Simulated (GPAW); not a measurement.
# B K ELNES/XANES of Sc vacancy in ScB2 from DFT, part 2 of 2

What would an atomic-resolution core-loss or X-ray measurement see at and around this defect? System: Sc vacancy in ScB2.

GPAW 26.7.0; X-ray absorption from dipole matrix elements to empty bands, plane-wave PAW LDA.

So far. Step 3 (The field without a hole): The mesh shows no gap, so the system is treated as a metal and the core electron is put at the Fermi level (neutral cell).

## Step 5: Spectrum with XCH, B atom 16

The holes are 6.3 Å apart. In GPAW the data set carries the hole's charge, so charge=0 means a charged cell and charge=-1 a neutral one. The excited electron is kept in the cell, where it fills the lowest empty states and screens the hole. After the field has converged, empty bands are computed with the density fixed and the dipole matrix elements are summed.

The absorber has 2 B at 1.81 Å and 1 B at 1.83 Å (trigonal planar).

The input, xas.py:

```python
import numpy as np
from ase import Atoms
from ase.parallel import parprint, paropen
from gpaw import GPAW, PW, FermiDirac, Mixer, MixerDif, setup_paths
from gpaw.test import gen
setup_paths.insert(0, '.')
gen('B', name='fch1s', xcname='LDA', corehole=(1, 0, 1), write_xml=True)
from gpaw.mpi import world
world.barrier()

atoms = Atoms('Sc7B16',
    cell=[[3.15, -5.45596004, 0],
     [-3.15, -5.45596004, 0],
     [0, 0, -7.04]],
    scaled_positions=[[0.5000001, 0, 0],
     [0.0000001, 0, 0.5],
     [0.9999999, 0.5000001, 0],
     [0.5, 0, 0.5],
     [0.5, 0.5000001, 0],
     [0, 0.5000001, 0.5],
     [0.5, 0.5, 0.5],
     [0.16603, 0.66794, 0.744404],
     [0.6666666, 0.6666667, 0.7522996],
     [0.1660299, 0.6679402, 0.2555959],
     [0.1660299, 0.1660299, 0.7444039],
     [0.6666668, 0.6666666, 0.2477005],
     [0.6679402, 0.1660299, 0.7444042],
     [0.16603, 0.1660299, 0.255596],
     [0.6679402, 0.1660299, 0.2555959],
     [0.8339701, 0.83397, 0.7444041],
     [0.3320599, 0.8339701, 0.7444041],
     [0.8339701, 0.8339701, 0.2555959],
     [0.8339701, 0.3320599, 0.7444043],
     [0.3320599, 0.8339701, 0.2555959],
     [0.3333333, 0.3333334, 0.7522994],
     [0.83397, 0.33206, 0.2555959],
     [0.3333334, 0.3333333, 0.2477005]],
    magmoms=[0.0, 0.0, 0.0, 0.0, 0.0, 0.0, 0.0, 0.0, 0.0, 0.0, 0.0, 0.0, 0.0, 0.0, 0.0, 0.3, 0.3, 0.3, 0.0, 0.0, 0.0, 0.0, 0.0],
    pbc=True)
atoms.calc = calc = GPAW(legacy_gpaw=True, mode=PW(400, force_complex_dtype=True), xc='LDA', setups={15: 'fch1s'},
    kpts={'size': (3, 3, 2), 'gamma': True}, occupations=FermiDirac(0.1),
    charge=-1, mixer=MixerDif(0.05, 8, 50), maxiter=150,
    convergence={'density': 0.0001, 'eigenstates': 1e-6}, txt='scf.txt')
energy = atoms.get_potential_energy() + calc.get_reference_energy()
ef = calc.get_fermi_level()
out = dict(energy=energy, fermi=ef, forces=atoms.get_forces().tolist(), magmoms=atoms.get_magnetic_moments().tolist())
parprint(f'all-electron energy {energy:.4f} eV, Fermi level {ef:.4f} eV')
ev = np.array([[calc.get_eigenvalues(k, s) for k in range(len(calc.get_ibz_k_points()))] for s in range(calc.get_number_of_spins())])
out['homo'], out['lumo'], out['counts'] = ev[ev < ef].max(), ev[ev > ef].min(), sorted(set((ev < ef).sum((0, 2)).tolist()))
out['filled'] = (ev[:, 0] < ef).sum(1).tolist()

from ase.units import Ha
from gpaw.xas import dipole_matrix_elements
nb = int(calc.get_number_of_electrons() / 2) + 150
top, nb = nb, nb + 8 + nb // 12
nscf = calc.fixed_density(kpts={'size': (4, 4, 3), 'gamma': True}, nbands=nb,
    convergence={'bands': top, 'eigenstates': 5e-3}, maxiter=60, txt='nscf.txt')
cell = atoms.cell.array
ops = [cell.T @ U.T @ np.linalg.inv(cell.T) for U in nscf.wfs.kd.symmetry.op_scc]
E = np.arange(-6, 28, 0.1)
fwhm = np.interp(E, [4, 25], [0.9, 3.5])
Y, X, zero, highest = 0, 0, 1e9, 1e9
for spin in range(nscf.get_number_of_spins()):
    wfs = nscf.wfs
    mine = wfs.bd.get_slice()  # this rank's bands
    A = dipole_matrix_elements(wfs.setups[15])
    eps = np.zeros((wfs.kd.nibzkpts, nb))
    d = np.zeros((3, A.shape[1], wfs.kd.nibzkpts, nb), complex)
    for kpt in wfs.kpt_u:
        if kpt.s == spin and 15 in kpt.P_ani:
            eps[kpt.k, mine] = kpt.eps_n * Ha
            d[:, :, kpt.k, mine] = (kpt.weight * wfs.nspins / 2) ** 0.5 * np.inner(A, kpt.P_ani[15])
    world.sum(eps)
    world.sum(d)
    T = np.einsum('amkn,bmkn->abkn', d, d.conj()).real
    T = sum(np.einsum('ai,ijkn,bj->abkn', R, T, R) for R in ops) / len(ops)
    empty = eps > ef
    zero, highest = min(zero, eps[empty].min()), min(highest, eps[:, top - 1].min())
    lines = [(eps, T, empty)] if spin == 0 else lines + [(eps, T, empty)]
for eps, T, empty in lines:
    f = np.einsum('aakn->akn', T).reshape(3, -1)
    x = eps.ravel() - zero
    w = np.interp(x, E, fwhm) / 2.35482
    g = np.exp(-0.5 * ((E[:, None] - x) / w) ** 2) / (w * (2 * np.pi) ** 0.5)
    Y = Y + (f * empty.ravel()) @ g.T
    X = X + (f * ~empty.ravel()) @ g.T
out.update(E=E.round(2).tolist(), xas=Y.tolist(), xes=X.tolist(), zero=zero, valid=highest - zero, nk=len(eps), nb=nb)
for i in range(0, len(E), 10):
    parprint(f'{E[i]:7.2f}', *(f'{v:10.3e}' for v in Y[:, i]))
import json
with paropen('out.json', 'w') as f:
    json.dump(out, f)
```

The run is started by

```
OMP_NUM_THREADS=1 mpirun -n 4 gpaw python xas.py
```

Numbers of over 12 decimals in the logs are rounded to 6 here.

The log of the run:

```text
Input parameters:
  charge: -1
  convergence: {density: 0.0001,
                eigenstates: 1e-06}
  kpts: {gamma: True,
         size: (3, 3, 2)}
  maxiter: 150
  mixer: {backend: pulay,
          beta: 0.05,
          method: difference,
          nmaxold: 8,
          weight: 50}
  mode: {ecut: 400.0,
         force_complex_dtype: True,
         name: pw}
  occupations: {fixmagmom: False,
                name: fermi-dirac,
                width: 0.1}
  setups: {15: fch1s}

Initialize ...

[... PAW data sets ...]

Reference energy: -155588.372123  # eV

Spin-polarized calculation.
Initial magnetic moment: 0.900000

[... convergence settings ...]
Symmetries present (total): 1
  [... symmetry matrices ...]

18 k-points: 3 x 3 x 2 Monkhorst-Pack grid + [0.000000,0.000000,1/4]
10 k-points in the irreducible part of the Brillouin zone
       k-points in crystal coordinates                weights
   0:     0.00000000    0.00000000    0.00000000          1/18
   1:     0.00000000    0.00000000    0.50000000          1/18
   2:     0.00000000    0.33333333    0.00000000          2/18
   3:     0.00000000    0.33333333    0.50000000          2/18
   4:     0.33333333   -0.33333333    0.00000000          2/18
   5:     0.33333333   -0.33333333    0.50000000          2/18
   6:     0.33333333    0.00000000    0.00000000          2/18
   7:     0.33333333    0.00000000    0.50000000          2/18
   8:     0.33333333    0.33333333    0.00000000          2/18
   9:     0.33333333    0.33333333    0.50000000          2/18

Wave functions: Plane wave expansion
  Cutoff energy: 400.000 eV
  Number of coefficients (min, max): 4354, 4445
  Pulay-stress correction: 0.000000 eV/Ang^3 (de/decut=0.000000)
  Using FFTW library
  Wavefunction extrapolation:
    Improved wavefunction reuse through dual PAW basis

Occupation numbers: Fermi-Dirac:
  width: 0.1000  # eV

Eigensolver
   Davidson(niter=2)

Densities:
  Coarse grid: 30*30*35 grid
  Fine grid: 60*60*70 grid
  Total Charge: 0.000000

Density mixing:
  Method: difference
  Backend: pulay
  Linear mixing parameter: 0.05
  old densities: 8
  Width of damping distribution: 1.1
  Damping of long wavelength oscillations: 50

[... Hamiltonian set-up ...]
Number of atoms: 23
Number of atomic orbitals: 155
Number of bands in calculation: 81
Number of valence electrons: 126
Bands to converge: occupied

... initialized

Initializing position-dependent things.

Density initialized from atomic densities
Creating initial wave functions:
  81 bands from LCAO basis set

                   Sc

             Sc B
          B    B SB
           Sc   Sc Sc
         B  B    B
           B Sc B
               B
          B       B
         B  B    B
           B

Atomic positions and initial magnetic moments

Positions:
   0 Sc     1.575000   -2.727981    0.000000    ( 0.0000,  0.0000,  0.0000)
   1 Sc     0.000000   -0.000001   -3.520000    ( 0.0000,  0.0000,  0.0000)
   2 Sc     1.574999   -8.183940    0.000000    ( 0.0000,  0.0000,  0.0000)
   3 Sc     1.575000   -2.727980   -3.520000    ( 0.0000,  0.0000,  0.0000)
   4 Sc    -0.000000   -5.455961    0.000000    ( 0.0000,  0.0000,  0.0000)
   5 Sc    -1.575000   -2.727981   -3.520000    ( 0.0000,  0.0000,  0.0000)
   6 Sc     0.000000   -5.455960   -3.520000    ( 0.0000,  0.0000,  0.0000)
[...]
20 B     -0.000000   -3.637307   -5.296188    ( 0.0000,  0.0000,  0.0000)
  21 B      1.581017   -6.361813   -1.799395    ( 0.0000,  0.0000,  0.0000)
  22 B      0.000000   -3.637307   -1.743812    ( 0.0000,  0.0000,  0.0000)

Unit cell:
           periodic     x           y           z      points  spacing
  1. axis:    yes    3.150000   -5.455960    0.000000    30     0.1819
  2. axis:    yes   -3.150000   -5.455960    0.000000    30     0.1819
  3. axis:    yes    0.000000    0.000000   -7.040000    35     0.2011

[...]
iter:  34  -192.167898c  -5.08  -3.85    -0.0184
iter:  35  -192.167933c  -5.34  -4.03c   -0.0184
iter:  36  -192.167905c  -5.90  -3.97    -0.0183
iter:  37  -192.167907c  -6.05c -4.17c   -0.0184

Converged after 37 iterations.

Dipole moment: (0.000001, 0.348599, -0.097880) |e|*Ang

Total magnetic moment: (0.000000, 0.000000, -0.018375)
Local magnetic moments:
   0 Sc ( 0.000000,  0.000000,  0.009915)
   1 Sc ( 0.000000,  0.000000,  0.008802)
   2 Sc ( 0.000000,  0.000000,  0.009914)
   3 Sc ( 0.000000,  0.000000,  0.011187)
   4 Sc ( 0.000000,  0.000000,  0.000227)
   5 Sc ( 0.000000,  0.000000,  0.011187)
   6 Sc ( 0.000000,  0.000000,  0.000453)
   7 B  ( 0.000000,  0.000000,  0.010974)
   8 B  ( 0.000000,  0.000000,  0.009480)
   9 B  ( 0.000000,  0.000000,  0.000507)
  10 B  ( 0.000000,  0.000000,  0.000733)
  11 B  ( 0.000000,  0.000000,  0.000307)
  12 B  ( 0.000000,  0.000000,  0.010974)
  13 B  ( 0.000000,  0.000000, -0.000068)
[...]
20 B  ( 0.000000,  0.000000,  0.000314)
  21 B  ( 0.000000,  0.000000, -0.000020)
  22 B  ( 0.000000,  0.000000, -0.000046)

Energy contributions relative to reference atoms: (reference = -155588.372123)

Kinetic:        +80.412685
Potential:      -77.561570
External:        +0.000000
XC:            -196.084354
Entropy (-ST):   -0.185457
Local:           +1.158061
SIC:             +0.000000
--------------------------
Free energy:   -192.260636
Extrapolated:  -192.167907

Spin contamination: 0.526820 electrons
Showing only first 2 kpts
                      Up                     Down
 Kpt  Band  Eigenvalues  Occupancy  Eigenvalues  Occupancy
  0    61      7.13904    0.98759      7.14187    0.98724
  0    62      7.73333    0.17276      7.69710    0.23078
  0    63      7.78290    0.11286      7.78646    0.10934
  0    64      8.02973    0.01066      7.98984    0.01581

  1    61      6.91244    0.99870      6.91862    0.99862
  1    62      7.16449    0.98405      7.15480    0.98550
  1    63      7.18591    0.98032      7.18254    0.98095
  1    64      8.11671    0.00450      8.08015    0.00647

Fermi level: 7.57671

No gap
No difference between direct/indirect transitions

Forces in eV/Ang:
  0 Sc    0.18188   -0.10806   -0.01538
  1 Sc   -0.00002    0.17869    0.01338
  2 Sc   -0.18189   -0.10806   -0.01538
  3 Sc    0.21994   -0.06847   -0.05622
  4 Sc    0.00000   -0.07852   -0.29247
  5 Sc   -0.21992   -0.06845   -0.05625
  6 Sc    0.00001    0.03586    0.23444
[...]
20 B     0.00001    0.21727   -0.02699
 21 B     0.05264   -0.07776   -0.03113
 22 B     0.00002    0.07222    0.03051
Scalar-relativistic atomic LDA calculation for B (Boron, Z=5)
Core hole in 1s state (1s occupation: 1.0)
300 radial gridpoints.
|------------------------------------------------|
|------------------------------------------------|
[... the atom generator's iteration count ...]

Energy contributions:
-------------------------
Kinetic:      +16.693400
XC:            -2.260601
Potential:    -31.255183
-------------------------
Total:        -16.822384

state      eigenvalue         ekin         rmax
-----------------------------------------------
1s^1.0 :    -8.526766    11.791826        0.204
2s^2.0 :    -0.864526     1.675176        1.279
2p^1.0 :    -0.653666     1.551222        1.105
-----------------------------------------------
(units: Bohr and Hartree)

Generating PAW setup
Kinetic energy of the core from tauc = 11.795725
Cutoffs:
rc(s)=1.200
rc(p)=1.200
rc(d)=1.200
rc(vbar)=1.080
rc(comp)=1.200
rc(nct)=1.200

Kinetic energy of the core states: 11.791826
Charge: 1.0
Core electrons: 1.0
Valence electrons: 3.0
Pseudo-core charge: 0.037612
Shape function alpha=6.944
Pseudo-electron charge 3.041132
state    eigenvalue         norm
--------------------------------
2s(2) :    -0.864526     1.030522
*s    :     0.135474
2p(1) :    -0.653666     0.942475
*p    :     0.346334
*d    :     0.000000
--------------------------------

Diagonalizing with gridspacing h=0.050

state   all-electron     PAW
-------------------------------
2s:      -0.864526    -0.865247
2p:      -0.653666    -0.654690
*d:                   -0.075592
*f:                   -0.015154
-------------------------------
all-electron energy -155780.5400 eV, Fermi level 7.5767 eV
  -6.00  2.615e-59  3.014e-59  1.106e-58
  -5.00  6.502e-43  7.752e-43  2.841e-42
  -4.00  1.730e-29  2.203e-29  7.890e-29
  -3.00  4.961e-19  7.072e-19  2.402e-18
  -2.00  1.579e-11  2.660e-11  8.324e-11
  -1.00  6.624e-07  1.307e-06  3.761e-06
  -0.00  9.153e-05  1.526e-04  3.921e-04
[...]
25.00  5.652e-04  5.096e-04  7.424e-04
  26.00  6.950e-04  6.279e-04  7.479e-04
  27.00  7.486e-04  6.801e-04  7.516e-04
```

Elapsed: 9.3 min, on 4 MPI ranks of Arm Neoverse V1, shared host; peak memory 0.77 GiB; 37 min of CPU time.

The B K spectrum, B atom 16, excited-electron core hole (neutral cell) (energy from the lowest empty level; intensity scaled to a mean of 1 over the first 20 eV):

```csv
E (eV),isotropic,ε ∥ x,ε ∥ y,ε ∥ z
-2.0,0.00,0.00,0.00,0.00
-1.5,0.00,0.00,0.00,0.00
-1.0,0.00,0.00,0.00,0.00
-0.5,0.04,0.01,0.03,0.08
0.0,0.21,0.09,0.15,0.39
0.5,0.36,0.19,0.29,0.61
1.0,0.32,0.18,0.28,0.50
1.5,0.29,0.15,0.22,0.50
2.0,0.42,0.28,0.35,0.65
2.5,0.72,0.54,0.64,0.98
3.0,0.88,0.67,0.85,1.12
3.5,0.89,0.77,0.93,0.98
4.0,1.03,0.94,1.13,1.03
4.5,1.10,0.97,1.07,1.26
5.0,1.10,0.78,0.72,1.79
5.5,1.20,0.57,0.54,2.48
6.0,1.35,0.60,0.59,2.86
6.5,1.45,0.91,0.84,2.59
7.0,1.47,1.32,1.18,1.91
7.5,1.46,1.61,1.49,1.28
8.0,1.51,1.84,1.79,0.89
8.5,1.66,2.16,2.12,0.69
9.0,1.81,2.47,2.39,0.59
9.5,1.74,2.37,2.30,0.55
10.0,1.45,1.93,1.87,0.54
10.5,1.20,1.55,1.51,0.55
11.0,1.17,1.46,1.45,0.61
11.5,1.27,1.53,1.55,0.74
12.0,1.32,1.52,1.56,0.87
12.5,1.23,1.37,1.43,0.90
13.0,1.10,1.18,1.23,0.89
13.5,1.00,1.05,1.06,0.88
14.0,0.96,1.01,0.98,0.89
14.5,0.98,1.06,1.01,0.88
15.0,1.05,1.19,1.14,0.81
15.5,1.11,1.32,1.30,0.71
16.0,1.12,1.37,1.40,0.60
16.5,1.03,1.27,1.34,0.49
17.0,0.86,1.04,1.13,0.40
17.5,0.65,0.78,0.85,0.32
18.0,0.47,0.55,0.60,0.26
18.5,0.34,0.38,0.41,0.24
19.0,0.27,0.27,0.28,0.27
19.5,0.25,0.21,0.21,0.33
20.0,0.26,0.17,0.17,0.43
20.5,0.28,0.16,0.15,0.54
21.0,0.32,0.15,0.15,0.66
21.5,0.36,0.16,0.16,0.74
22.0,0.39,0.19,0.18,0.79
22.5,0.42,0.23,0.22,0.80
23.0,0.44,0.28,0.26,0.79
23.5,0.47,0.34,0.31,0.77
24.0,0.51,0.41,0.37,0.75
24.5,0.55,0.48,0.44,0.74
25.0,0.60,0.56,0.50,0.73
25.5,0.64,0.63,0.57,0.74
26.0,0.68,0.69,0.62,0.74
26.5,0.71,0.72,0.66,0.74
27.0,0.72,0.74,0.67,0.74
```

Main maxima below 24 eV (height): 0.6 eV (0.37), 9.1 eV (1.82), 11.9 eV (1.32) and 15.8 eV (1.13). A K edge sees empty p states on the absorber.

The total-energy difference is 183.87 eV. The functional leaves an error in such absolute values: in the free atom LDA prices this hole 2.2 eV below PBE (computed apart), and PBE is itself good to a few eV.

## Step 6: Spectrum with XCH, B atom 9

The holes are 6.3 Å apart. The excited electron is kept in the cell, where it fills the lowest empty states and screens the hole. After the field has converged, empty bands are computed with the density fixed and the dipole matrix elements are summed.

The absorber has 3 B at 1.83 Å (trigonal planar).

Changes to xas.py since step 5:

```diff
@@ -39,3 +39,3 @@
     pbc=True)
-atoms.calc = calc = GPAW(legacy_gpaw=True, mode=PW(400, force_complex_dtype=True), xc='LDA', setups={15: 'fch1s'},
+atoms.calc = calc = GPAW(legacy_gpaw=True, mode=PW(400, force_complex_dtype=True), xc='LDA', setups={8: 'fch1s'},
     kpts={'size': (3, 3, 2), 'gamma': True}, occupations=FermiDirac(0.1),
@@ -65,3 +65,3 @@
     mine = wfs.bd.get_slice()  # this rank's bands
-    A = dipole_matrix_elements(wfs.setups[15])
+    A = dipole_matrix_elements(wfs.setups[8])
     eps = np.zeros((wfs.kd.nibzkpts, nb))
@@ -69,5 +69,5 @@
     for kpt in wfs.kpt_u:
-        if kpt.s == spin and 15 in kpt.P_ani:
+        if kpt.s == spin and 8 in kpt.P_ani:
             eps[kpt.k, mine] = kpt.eps_n * Ha
-            d[:, :, kpt.k, mine] = (kpt.weight * wfs.nspins / 2) ** 0.5 * np.inner(A, kpt.P_ani[15])
+            d[:, :, kpt.k, mine] = (kpt.weight * wfs.nspins / 2) ** 0.5 * np.inner(A, kpt.P_ani[8])
     world.sum(eps)
```

The log of the run:

```text
Input parameters:
  charge: -1
  convergence: {density: 0.0001,
                eigenstates: 1e-06}
  kpts: {gamma: True,
         size: (3, 3, 2)}
  maxiter: 150
  mixer: {backend: pulay,
          beta: 0.05,
          method: difference,
          nmaxold: 8,
          weight: 50}
  mode: {ecut: 400.0,
         force_complex_dtype: True,
         name: pw}
  occupations: {fixmagmom: False,
[...]
2s:      -0.864526    -0.865247
2p:      -0.653666    -0.654690
*d:                   -0.075592
*f:                   -0.015154
-------------------------------
all-electron energy -155780.4042 eV, Fermi level 7.5911 eV
  -6.00  3.202e-59  3.202e-59  3.642e-59
  -5.00  8.623e-43  8.623e-43  9.737e-43
  -4.00  2.538e-29  2.538e-29  2.833e-29
  -3.00  8.318e-19  8.318e-19  9.226e-19
[...]
26.00  6.607e-04  6.607e-04  8.017e-04
  27.00  7.320e-04  7.320e-04  8.420e-04
[key lines of the parts left out:]
Converged after 25 iterations.
Dipole moment: (0.000008, -0.124090, -0.130799) |e|*Ang
Free energy:   -192.130384
Fermi level: 7.59105
```

Elapsed: 8.5 min, on 4 MPI ranks; peak memory 0.77 GiB; 34 min of CPU time.

The B K spectrum, B atom 9, excited-electron core hole (neutral cell) (energy from the lowest empty level; intensity scaled to a mean of 1 over the first 20 eV):

```csv
E (eV),isotropic,ε ∥ x,ε ∥ z
-2.0,0.00,0.00,0.00
-1.0,0.00,0.00,0.00
0.0,0.18,0.16,0.22
1.0,0.28,0.24,0.37
2.0,0.34,0.25,0.52
3.0,0.93,0.80,1.19
4.0,1.13,1.18,1.01
5.0,1.42,0.85,2.54
6.0,1.49,0.73,3.01
7.0,1.35,1.22,1.61
8.0,1.54,1.90,0.84
9.0,1.85,2.49,0.56
10.0,1.39,1.82,0.53
11.0,1.15,1.43,0.60
12.0,1.33,1.55,0.89
13.0,1.10,1.19,0.92
14.0,0.89,0.92,0.85
15.0,0.92,1.04,0.67
16.0,1.01,1.26,0.52
17.0,0.83,1.03,0.41
18.0,0.47,0.56,0.31
19.0,0.28,0.26,0.31
20.0,0.26,0.15,0.48
21.0,0.32,0.14,0.67
22.0,0.36,0.17,0.74
23.0,0.41,0.26,0.71
24.0,0.49,0.38,0.70
25.0,0.59,0.52,0.74
26.0,0.70,0.65,0.79
27.0,0.76,0.72,0.83
```

Main maxima below 24 eV (height): 5.6 eV (1.59), 9.0 eV (1.85), 12.0 eV (1.33) and 16.0 eV (1.01). 

The total-energy difference is 184.01 eV.

## Step 7: Site by site

```csv
atom,surroundings,onset shift (eV),energy of the highest intensity below 16 eV
16,2 B at 1.81 Å and 1 B at 1.83 Å (trigonal planar),+0.00,9.1
9,3 B at 1.83 Å (trigonal planar),+0.14,9.0
```

On one energy scale, from the first site's zero:

```csv
E (eV),atom 16,atom 9
-2.0,0.00,0.00
-1.0,0.00,0.00
0.0,0.21,0.13
1.0,0.32,0.28
2.0,0.42,0.30
3.0,0.88,0.90
4.0,1.03,1.06
5.0,1.10,1.36
6.0,1.35,1.54
7.0,1.47,1.34
8.0,1.51,1.50
9.0,1.81,1.84
10.0,1.45,1.48
11.0,1.17,1.14
12.0,1.32,1.33
13.0,1.10,1.14
14.0,0.96,0.91
15.0,1.05,0.90
16.0,1.12,1.01
17.0,0.86,0.87
18.0,0.47,0.52
19.0,0.27,0.29
20.0,0.26,0.26
21.0,0.32,0.31
22.0,0.39,0.36
23.0,0.44,0.40
24.0,0.51,0.47
25.0,0.60,0.58
26.0,0.68,0.69
27.0,0.72,0.75
```

## Step 8: Outcome

```
absorber and edge                                    : B K, atom 16 of the ground-state input (counted from 1)
surroundings                                         : 2 B at 1.81 Å and 1 B at 1.83 Å (trigonal planar)
highest intensity below 16 eV                        : 9.1 eV above the zero, height 1.82
photon energy of the zero (spin-polarised hole, raw) : 183.9 eV (LDA puts this hole about 2 eV below PBE, itself good to a few eV)
```

The B K edge of atom 16, with 2 B at 1.81 Å and 1 B at 1.83 Å (trigonal planar), has its highest intensity of the first 16 eV at 9.1 eV above the zero, near 193 eV in photon energy (LDA puts this hole about 2 eV below PBE, itself good to a few eV), 1.8 times the mean level of the first 20 eV (Gaussian full width 0.9 eV up to 4 eV, rising linearly to 3.5 eV at 25 eV). The B K spectra of the 2 sites differ in shape by up to 10 % r.m.s. after the best shift, and their zeros spread over 0.14 eV. Atom 16 is next to the vacancy, atom 9 farther off. At the B K edge of atom 16 polarisation matters most near 6.0 eV, where the curves differ by 2.3 on this scale. The hole lies in one spin channel, while the script sums the empty states of both and takes the lower zero; where the two channels are split, this blurs and shifts the curve. The starting moments shrank to 0.00 μB or less, so this is hardly a magnetic state. In so small a cell the defects form an ordered array, and no site is far from one. The holes are only 6.3 Å apart, so the shape is probably not converged with cell size; no larger cell was run here. The mesh is coarse (0.30 Å⁻¹ between points), so small maxima may be mesh ripples.

[Banner, clock and machine lines of the logs are left out without a mark of their own.]

[Logs are printed without paths, hosts, clocks, repeated set-up lines and the standing remarks that a program may print on its own settings, such as how far it seeks lower states.]

[Hosts, paths, dates, database ids (printed as entryN), source tags and the programs' standing remarks are cut or masked in the printed files.]

[Lists of maxima count a maximum above −3 eV only where it reaches 4 % of the highest in the window and stands out from its surroundings by 2 % of it (1.5 % where it reaches 55 %); shoulders and weaker maxima are passed over, and of the rest the first, up to two pre-edge ones and the few strongest are named.]
